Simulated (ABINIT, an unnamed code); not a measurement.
CaSe (Fm-3m), treated twice.

The database entry behind the starting cell differs from later determinations by our own check (0.1 to 0.3 % short, probably kX units), so it need not match the best structure at ambient conditions.

```xyz
2
Lattice="0.0000 2.9560 2.9560 2.9560 0.0000 2.9560 2.9560 2.9560 0.0000" Properties=species:S:1:pos:R:3 pbc="T T T"
Ca    0.0000    0.0000    0.0000
Se    2.9560    2.9560    2.9560
```

The cell and positions come from the Crystallography Open Database and are kept as given unless a step says otherwise.

The first (ABINIT, G0W0 on LDA, norm-conserving files, 4×4×4 mesh, 79 bands, screening to 141.5 eV, Godby-Needs plasmon pole) moved the gap on the mesh from 1.87 eV to 3.24 eV.

Q: What gap does the second give (unnamed code, G0W0 on LDA, norm-conserving files, 4×4×4 mesh, 79 bands, screening to 141.5 eV, Godby-Needs plasmon pole)?

3.25 eV, that is +0.01 eV from the first. The unnamed code solves the quasiparticle equation, where the first program linearises it; linearised, the unnamed code gives 3.255 eV. The starting gaps are 1.874 eV and 1.862 eV, so the corrections differ by +0.022 eV. No run here separates the causes.

In the G0W0 run levels were corrected at 2 k points alone, so a gap called «on the mesh» is the least over those, and an edge elsewhere would be missed.

The 4×4×4 mesh is coarse for this cell (its supercell is 17 Å along the shortest edge). The RPA ε∞ on it, from the LDA start, is 6.29; such meshes misread the long-range screening, most where the gap is narrow.

Wall times in the study that this comes from, which may hold more runs than are used here (LDA, CaSe, 2 atoms), on shared hosts:

| program | run | k-mesh | cutoff | bands | empty bands | screening cutoff | frequencies | hardware | wall time |
| --- | --- | --- | --- | --- | --- | --- | --- | --- | --- |
| unnamed code | G0W0 | 4×4×4 | 1306.2 eV | – | 62 | 141.5 eV | plasmon pole | 4 threads of Arm Neoverse V1 | 7.3 s |

Each time is that of one step. Some steps read the files of earlier runs, which need not all be listed here.

[Paths, hosts, dates, memory and timing lines, banners, echoed tables and standing remarks are left out of the program output.]

[Logs are printed without paths, hosts, clocks, repeated set-up lines and the standing remarks that a program may print on its own settings, such as how far it seeks lower states.]

[Runs of the session that timed out or met a known fault of the program may be left out.]

[Hosts, paths, dates, database ids (printed as entryN), source tags and the programs' standing remarks are cut or masked in the printed files.]

[G0W0 gaps are taken among the corrected bands and points alone; a level outside them can change the order at an edge.]

[Where the unnamed code stands beside ABINIT at settings called matched, ABINIT's density can come from a denser mesh and the files from another edition; pairs whose starting gaps differed by over 0.03 eV were left out, so agreement reads better than it is.]
